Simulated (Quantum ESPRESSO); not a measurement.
# Band extrema and thermoelectric coefficients of TiO2 (Rutile), part 2 of 5

How do electrons and holes move in TiO2 (Rutile)? Find the band edges, their curvature and the transport coefficients against doping.

Quantum ESPRESSO 7.5; DFT PBEsol, scalar-relativistic, plane waves, PseudoDojo norm-conserving pseudopotentials.

So far, gap on the ground-state mesh (eV): step 2 (a first look on a coarse mesh) 1.88.

## (3) Ground state

The self-consistent density of the unstrained cell, on which its band runs build.

Contents of scf.in:

```
 &control
    calculation='scf',
    prefix='x',
    outdir='./tmp',
    pseudo_dir='./pseudo',
    tprnfor=.true.,
    tstress=.true.,
 /
 &system
    ibrav=0,
    nat=6,
    ntyp=2,
    ecutwfc=84.0,
    occupations='fixed',
    nbnd=26,
 /
 &electrons
    conv_thr=1.0d-12,
    mixing_beta=0.7,
    electron_maxstep=100,
 /
ATOMIC_SPECIES
 Ti     47.8670  Ti.upf
 O      15.9990  O.upf
CELL_PARAMETERS angstrom
     4.592200000    0.000000000    0.000000000
     0.000000000    4.592200000    0.000000000
     0.000000000    0.000000000    2.957400000
ATOMIC_POSITIONS crystal
 Ti     0.000000000   0.000000000   0.000000000
 Ti     0.500000000   0.500000000   0.500000000
 O      0.304960000   0.304960000   0.000000000
 O      0.195040000   0.804960000   0.500000000
 O      0.695040000   0.695040000   0.000000000
 O      0.804960000   0.195040000   0.500000000
K_POINTS automatic
 6 6 10 0 0 0
```

Command:

```sh
$ OMP_NUM_THREADS=1 mpirun -n 4 pw.x -nk 4 -in scf.in > scf.out
```

The program printed:

```text
[banner, memory and clock lines left out]
Program PWSCF v.7.5

     Message from routine setup:
     using ibrav=0 with symmetry is DISCOURAGED, use correct ibrav instead

     G-vector sticks info

     bravais-lattice index     =            0
     lattice parameter (alat)  =       8.6780  a.u.
     unit-cell volume          =     420.8703 (a.u.)^3
     number of atoms/cell      =            6
     number of atomic types    =            2
     number of electrons       =        48.00
     number of Kohn-Sham states=           26
     kinetic-energy cutoff     =      84.0000  Ry
     charge density cutoff     =     336.0000  Ry
     scf convergence threshold =      1.0E-12
     mixing beta               =       0.7000
     number of iterations used =            8  plain     mixing
     Exchange-correlation= PBESOL
                           (   1   4  10   8   0   0   0)

     celldm(1)=   8.678000  celldm(2)=   0.000000  celldm(3)=   0.000000
     celldm(4)=   0.000000  celldm(5)=   0.000000  celldm(6)=   0.000000

     crystal axes: (cart. coord. in units of alat)
               a(1) = (   1.000000   0.000000   0.000000 )
               a(2) = (   0.000000   1.000000   0.000000 )
               a(3) = (   0.000000   0.000000   0.644005 )

     reciprocal axes: (cart. coord. in units 2 pi/alat)
               b(1) = (  1.000000  0.000000  0.000000 )
               b(2) = (  0.000000  1.000000  0.000000 )
               b(3) = (  0.000000  0.000000  1.552783 )

     PseudoPot. # 1 for Ti read from file:
     ./pseudo/Ti.upf
     Pseudo is Norm-conserving + core correction, Zval = 12.0
     Using radial grid of 1586 points,  6 beta functions with:
                l(1) =   0
                l(2) =   0
                l(3) =   1
                l(4) =   1
                l(5) =   2
                l(6) =   2

     PseudoPot. # 2 for O  read from file:
     ./pseudo/O.upf
     Pseudo is Norm-conserving + core correction, Zval =  6.0
     Using radial grid of  936 points,  5 beta functions with:
                l(1) =   0
                l(2) =   0
                l(3) =   1
                l(4) =   1
                l(5) =   2

     atomic species   valence    mass     pseudopotential
     Ti               12.00    47.86700     Ti( 1.00)
     O                 6.00    15.99900     O ( 1.00)

     16 Sym. Ops., with inversion, found ( 8 have fractional translation)

   Cartesian axes

     site n.     atom                  positions (alat units)
         1        Ti     tau(   1) = (   0.0000000   0.0000000   0.0000000  )
         2        Ti     tau(   2) = (   0.5000000   0.5000000   0.3220025  )
         3        O      tau(   3) = (   0.3049600   0.3049600   0.0000000  )
         4        O      tau(   4) = (   0.1950400   0.8049600   0.3220025  )
         5        O      tau(   5) = (   0.6950400   0.6950400   0.0000000  )
         6        O      tau(   6) = (   0.8049600   0.1950400   0.3220025  )

     number of k points=    60
                       cart. coord. in units 2pi/alat
        k(    1) = (   0.0000000   0.0000000   0.0000000), wk =   0.0055556
        k(    2) = (   0.0000000   0.0000000   0.1552783), wk =   0.0111111
        k(    3) = (   0.0000000   0.0000000   0.3105566), wk =   0.0111111
        k(    4) = (   0.0000000   0.0000000   0.4658349), wk =   0.0111111
        k(    5) = (   0.0000000   0.0000000   0.6211131), wk =   0.0111111
        k(    6) = (   0.0000000   0.0000000  -0.7763914), wk =   0.0055556
        k(    7) = (   0.0000000   0.1666667   0.0000000), wk =   0.0222222
        k(    8) = (   0.0000000   0.1666667   0.1552783), wk =   0.0444444
        k(    9) = (   0.0000000   0.1666667   0.3105566), wk =   0.0444444
        k(   10) = (   0.0000000   0.1666667   0.4658349), wk =   0.0444444
        k(   11) = (   0.0000000   0.1666667   0.6211131), wk =   0.0444444
        k(   12) = (   0.0000000   0.1666667  -0.7763914), wk =   0.0222222
        k(   13) = (   0.0000000   0.3333333   0.0000000), wk =   0.0222222
        k(   14) = (   0.0000000   0.3333333   0.1552783), wk =   0.0444444
        k(   15) = (   0.0000000   0.3333333   0.3105566), wk =   0.0444444
        k(   16) = (   0.0000000   0.3333333   0.4658349), wk =   0.0444444
[...]
k(   53) = (   0.3333333  -0.5000000   0.6211131), wk =   0.0444444
        k(   54) = (   0.3333333  -0.5000000  -0.7763914), wk =   0.0222222
        k(   55) = (  -0.5000000  -0.5000000   0.0000000), wk =   0.0055556
        k(   56) = (  -0.5000000  -0.5000000   0.1552783), wk =   0.0111111
        k(   57) = (  -0.5000000  -0.5000000   0.3105566), wk =   0.0111111
        k(   58) = (  -0.5000000  -0.5000000   0.4658349), wk =   0.0111111
        k(   59) = (  -0.5000000  -0.5000000   0.6211131), wk =   0.0111111
        k(   60) = (  -0.5000000  -0.5000000  -0.7763914), wk =   0.0055556

     Dense  grid:    43841 G-vectors     FFT dimensions: (  54,  54,  36)

     Initial potential from superposition of free atoms

     starting charge      47.9970, renormalised to      48.0000
     Starting wfcs are   36 randomized atomic wfcs

     per-process dynamical memory:    66.0 Mb

     Self-consistent Calculation

     iteration #  1     ecut=    84.00 Ry     beta= 0.70
     Davidson diagonalization with overlap
     ethr =  1.00E-02,  avg # of iterations =  2.0

     total energy              =    -368.37789862 Ry
     estimated scf accuracy    <       2.62573490 Ry

     iteration #  2     ecut=    84.00 Ry     beta= 0.70
     Davidson diagonalization with overlap
     ethr =  5.47E-03,  avg # of iterations =  6.9

     total energy              =    -365.39923795 Ry
     estimated scf accuracy    <      29.31561278 Ry

     iteration #  3     ecut=    84.00 Ry     beta= 0.70
     Davidson diagonalization with overlap
     ethr =  5.47E-03,  avg # of iterations =  6.2

     total energy              =    -369.79811371 Ry
     estimated scf accuracy    <       0.26265248 Ry

     iteration #  4     ecut=    84.00 Ry     beta= 0.70
     Davidson diagonalization with overlap
     ethr =  5.47E-04,  avg # of iterations =  4.2

     total energy              =    -369.77358431 Ry
     estimated scf accuracy    <       0.24458347 Ry

     iteration #  5     ecut=    84.00 Ry     beta= 0.70
     Davidson diagonalization with overlap
     ethr =  5.10E-04,  avg # of iterations =  2.0

     total energy              =    -369.77216596 Ry
     estimated scf accuracy    <       0.05617407 Ry

     iteration #  6     ecut=    84.00 Ry     beta= 0.70
     Davidson diagonalization with overlap
     ethr =  1.17E-04,  avg # of iterations =  5.3

[...]
-8.9486  -7.7961  -7.1415  -7.1415   3.3459   3.7527   4.1727   5.0674
     5.0674   6.6782   6.6782   6.7316   7.9036   8.3852   8.3852   8.9988
    11.1871  11.3219

          k = 0.0000 0.0000 0.3106 (  5456 PWs)   bands (ev):

   -47.5432 -47.5287 -23.9650 -23.9650 -23.9600 -23.9335 -23.8309 -23.8309
    -8.6534  -7.6419  -7.2765  -7.2765   3.7504   4.0506   4.5158   4.9174
     4.9174   6.0378   7.0167   7.0739   7.0739   7.8660   7.8660   8.7844
    11.2975  11.5188

          k = 0.0000 0.0000 0.4658 (  5460 PWs)   bands (ev):

   -47.5282 -47.5177 -24.0996 -24.0816 -23.9235 -23.9235 -23.8280 -23.8280
    -8.2495  -7.4834  -7.4423  -7.4423   4.2698   4.4029   4.9307   4.9307
     5.0678   5.3686   6.1458   7.2107   7.2107   7.3889   7.3889   8.2797
    11.3477  11.7217

          k = 0.0000 0.0000 0.6211 (  5480 PWs)   bands (ev):

   -47.5151 -47.5096 -24.2089 -24.1999 -23.8833 -23.8833 -23.8321 -23.8321
    -7.8443  -7.5755  -7.5755  -7.4266   4.5305   4.5744   5.1148   5.1148
     5.1673   5.5972   5.7949   6.5914   6.5914   7.5143   7.5568   7.5568
    11.6229  12.3490

          k = 0.0000 0.0000-0.7764 (  5488 PWs)   bands (ev):

   -47.5083 -47.5083 -24.2473 -24.2473 -23.8595 -23.8595 -23.8420 -23.8420
[...]
12.0480  12.0480

          k = 0.0000 0.1667 0.0000 (  5457 PWs)   bands (ev):

[...]
11.0813  11.4108

          k = 0.0000 0.1667 0.1553 (  5458 PWs)   bands (ev):

[...]
11.3087  11.5240

          k = 0.0000 0.1667 0.3106 (  5463 PWs)   bands (ev):

[...]
11.2997  11.7122

          k = 0.0000 0.1667 0.4658 (  5481 PWs)   bands (ev):

[...]
11.2355  11.8627

          k = 0.0000 0.1667 0.6211 (  5487 PWs)   bands (ev):

[...]
11.4200  12.0318

          k = 0.0000 0.1667-0.7764 (  5484 PWs)   bands (ev):

[...]
11.7751  11.7751

          k = 0.0000 0.3333 0.0000 (  5449 PWs)   bands (ev):

[...]
11.3780  11.6284

          k = 0.0000 0.3333 0.1553 (  5469 PWs)   bands (ev):

[...]
11.5306  11.7306

          k = 0.0000 0.3333 0.3106 (  5461 PWs)   bands (ev):

[...]
11.4851  11.8948

          k = 0.0000 0.3333 0.4658 (  5478 PWs)   bands (ev):

[...]
11.1965  11.8560

          k = 0.0000 0.3333 0.6211 (  5487 PWs)   bands (ev):

[...]
k = 0.0000 0.3333-0.7764 (  5496 PWs)   bands (ev):

[...]
k = 0.0000-0.5000 0.0000 (  5478 PWs)   bands (ev):

[...]
k = 0.0000-0.5000 0.1553 (  5490 PWs)   bands (ev):

[...]
k = 0.0000-0.5000 0.3106 (  5474 PWs)   bands (ev):

[...]
k = 0.0000-0.5000 0.4658 (  5496 PWs)   bands (ev):

[...]
k = 0.0000-0.5000 0.6211 (  5470 PWs)   bands (ev):

[...]
k = 0.0000-0.5000-0.7764 (  5500 PWs)   bands (ev):

[...]
k = 0.1667 0.1667 0.0000 (  5464 PWs)   bands (ev):

[...]
k = 0.1667 0.1667-0.7764 (  5488 PWs)   bands (ev):

[...]
k = 0.1667 0.3333 0.3106 (  5464 PWs)   bands (ev):

[...]
k = 0.1667 0.3333 0.4658 (  5468 PWs)   bands (ev):

[...]
k = 0.1667 0.3333 0.6211 (  5484 PWs)   bands (ev):

[...]
k = 0.1667 0.3333-0.7764 (  5484 PWs)   bands (ev):

[...]
k = 0.1667-0.5000 0.0000 (  5474 PWs)   bands (ev):

[...]
k = 0.1667-0.5000 0.1553 (  5464 PWs)   bands (ev):

[...]
k = 0.1667-0.5000 0.3106 (  5474 PWs)   bands (ev):

[...]
k = 0.1667-0.5000 0.4658 (  5484 PWs)   bands (ev):

[...]
k = 0.1667-0.5000 0.6211 (  5464 PWs)   bands (ev):

[...]
k = 0.1667-0.5000-0.7764 (  5484 PWs)   bands (ev):

[...]
k = 0.3333 0.3333 0.0000 (  5474 PWs)   bands (ev):

[...]
k = 0.3333 0.3333 0.1553 (  5461 PWs)   bands (ev):

[...]
k = 0.3333 0.3333 0.3106 (  5463 PWs)   bands (ev):

[...]
k = 0.3333 0.3333 0.4658 (  5472 PWs)   bands (ev):

[...]
k = 0.3333 0.3333 0.6211 (  5470 PWs)   bands (ev):

[...]
k = 0.3333 0.3333-0.7764 (  5462 PWs)   bands (ev):

[...]
k = 0.3333-0.5000 0.0000 (  5464 PWs)   bands (ev):

[...]
k = 0.3333-0.5000 0.1553 (  5478 PWs)   bands (ev):

[...]
k = 0.3333-0.5000 0.3106 (  5474 PWs)   bands (ev):

[...]
k = 0.3333-0.5000 0.4658 (  5456 PWs)   bands (ev):

[...]
k = 0.3333-0.5000 0.6211 (  5464 PWs)   bands (ev):

[...]
11.5232  11.5232

          k = 0.3333-0.5000-0.7764 (  5456 PWs)   bands (ev):

[...]
11.3984  11.3984

          k =-0.5000-0.5000 0.0000 (  5444 PWs)   bands (ev):

[...]
10.9690  10.9690

          k =-0.5000-0.5000 0.1553 (  5444 PWs)   bands (ev):

[...]
11.1670  11.1670

          k =-0.5000-0.5000 0.3106 (  5484 PWs)   bands (ev):

[...]
11.5596  11.5596

          k =-0.5000-0.5000 0.4658 (  5476 PWs)   bands (ev):

[...]
-7.7605  -7.7605  -7.5509  -7.5509   4.2508   4.2508   4.2696   4.2696
     5.8959   5.8959   6.8825   6.8825   7.3823   7.3823   7.9074   7.9074
    11.9319  11.9324

          k =-0.5000-0.5000 0.6211 (  5440 PWs)   bands (ev):

   -47.5123 -47.5123 -24.2036 -24.2036 -23.8888 -23.8888 -23.8307 -23.8307
    -7.6748  -7.6748  -7.5191  -7.5191   4.2378   4.2378   4.4327   4.4327
     5.5293   5.5293   6.4771   6.4771   7.6430   7.6430   8.2509   8.2509
    11.8033  11.8033

          k =-0.5000-0.5000-0.7764 (  5472 PWs)   bands (ev):

   -47.5082 -47.5082 -24.2464 -24.2464 -23.8619 -23.8619 -23.8436 -23.8436
    -7.7221  -7.7221  -7.4254  -7.4254   4.2521   4.2521   4.4200   4.4200
     5.4904   5.4904   6.3073   6.3073   7.7547   7.7547   8.3644   8.3644
    11.6572  11.6572

     highest occupied, lowest unoccupied level (ev):     9.0463   10.9281

!    total energy              =    -369.80955064 Ry
     estimated scf accuracy    <          6.6E-13 Ry

     The total energy is the sum of the following terms:
     one-electron contribution =    -122.90200554 Ry
     hartree contribution      =      84.92684964 Ry
     xc contribution           =     -67.45280154 Ry
     ewald contribution        =    -264.38159320 Ry

     convergence has been achieved in  26 iterations

     Forces acting on atoms (cartesian axes, Ry/au):

     atom    1 type  1   force =     0.00000000    0.00000000   -0.00000000
     atom    2 type  1   force =     0.00000000    0.00000000   -0.00000000
     atom    3 type  2   force =    -0.00043438   -0.00043438    0.00000000
     atom    4 type  2   force =     0.00043438   -0.00043438   -0.00000000
     atom    5 type  2   force =     0.00043438    0.00043438   -0.00000000
     atom    6 type  2   force =    -0.00043438    0.00043438    0.00000000

     Total force =     0.001229     Total SCF correction =     0.000000

     Computing stress (Cartesian axis) and pressure

          total   stress  (Ry/bohr**3)                   (kbar)     P=      -22.69
  -0.00010955   0.00000000   0.00000000          -16.12        0.00        0.00
   0.00000000  -0.00010955   0.00000000            0.00      -16.12        0.00
   0.00000000   0.00000000  -0.00024363            0.00        0.00      -35.84

     XML data file, charge density, pseudopotentials, collected wavefunctions
```

Elapsed: 97 s, on 4 MPI ranks of Arm Neoverse V2, shared host; peak memory 0.12 GiB.

This step gave:

| Item | Value |
| --- | --- |
| free energy | -5031.5153 eV |
| energy per atom | -838.5859 eV |
| pressure | -2.269 GPa |
| gap on the ground-state mesh | 1.882 eV |

At this level the gap is 1.88 eV on the k-mesh of the self-consistent run, which can miss the band edges.

[end of part 2 of 5]

[Launcher and loader lines and one remark on files are left out of these logs.]

[Logs are printed without paths, hosts, clocks, repeated set-up lines and the standing remarks that a program may print on its own settings, such as how far it seeks lower states.]

[Hosts, paths, dates, database ids (printed as entryN), source tags and the programs' standing remarks are cut or masked in the printed files.]
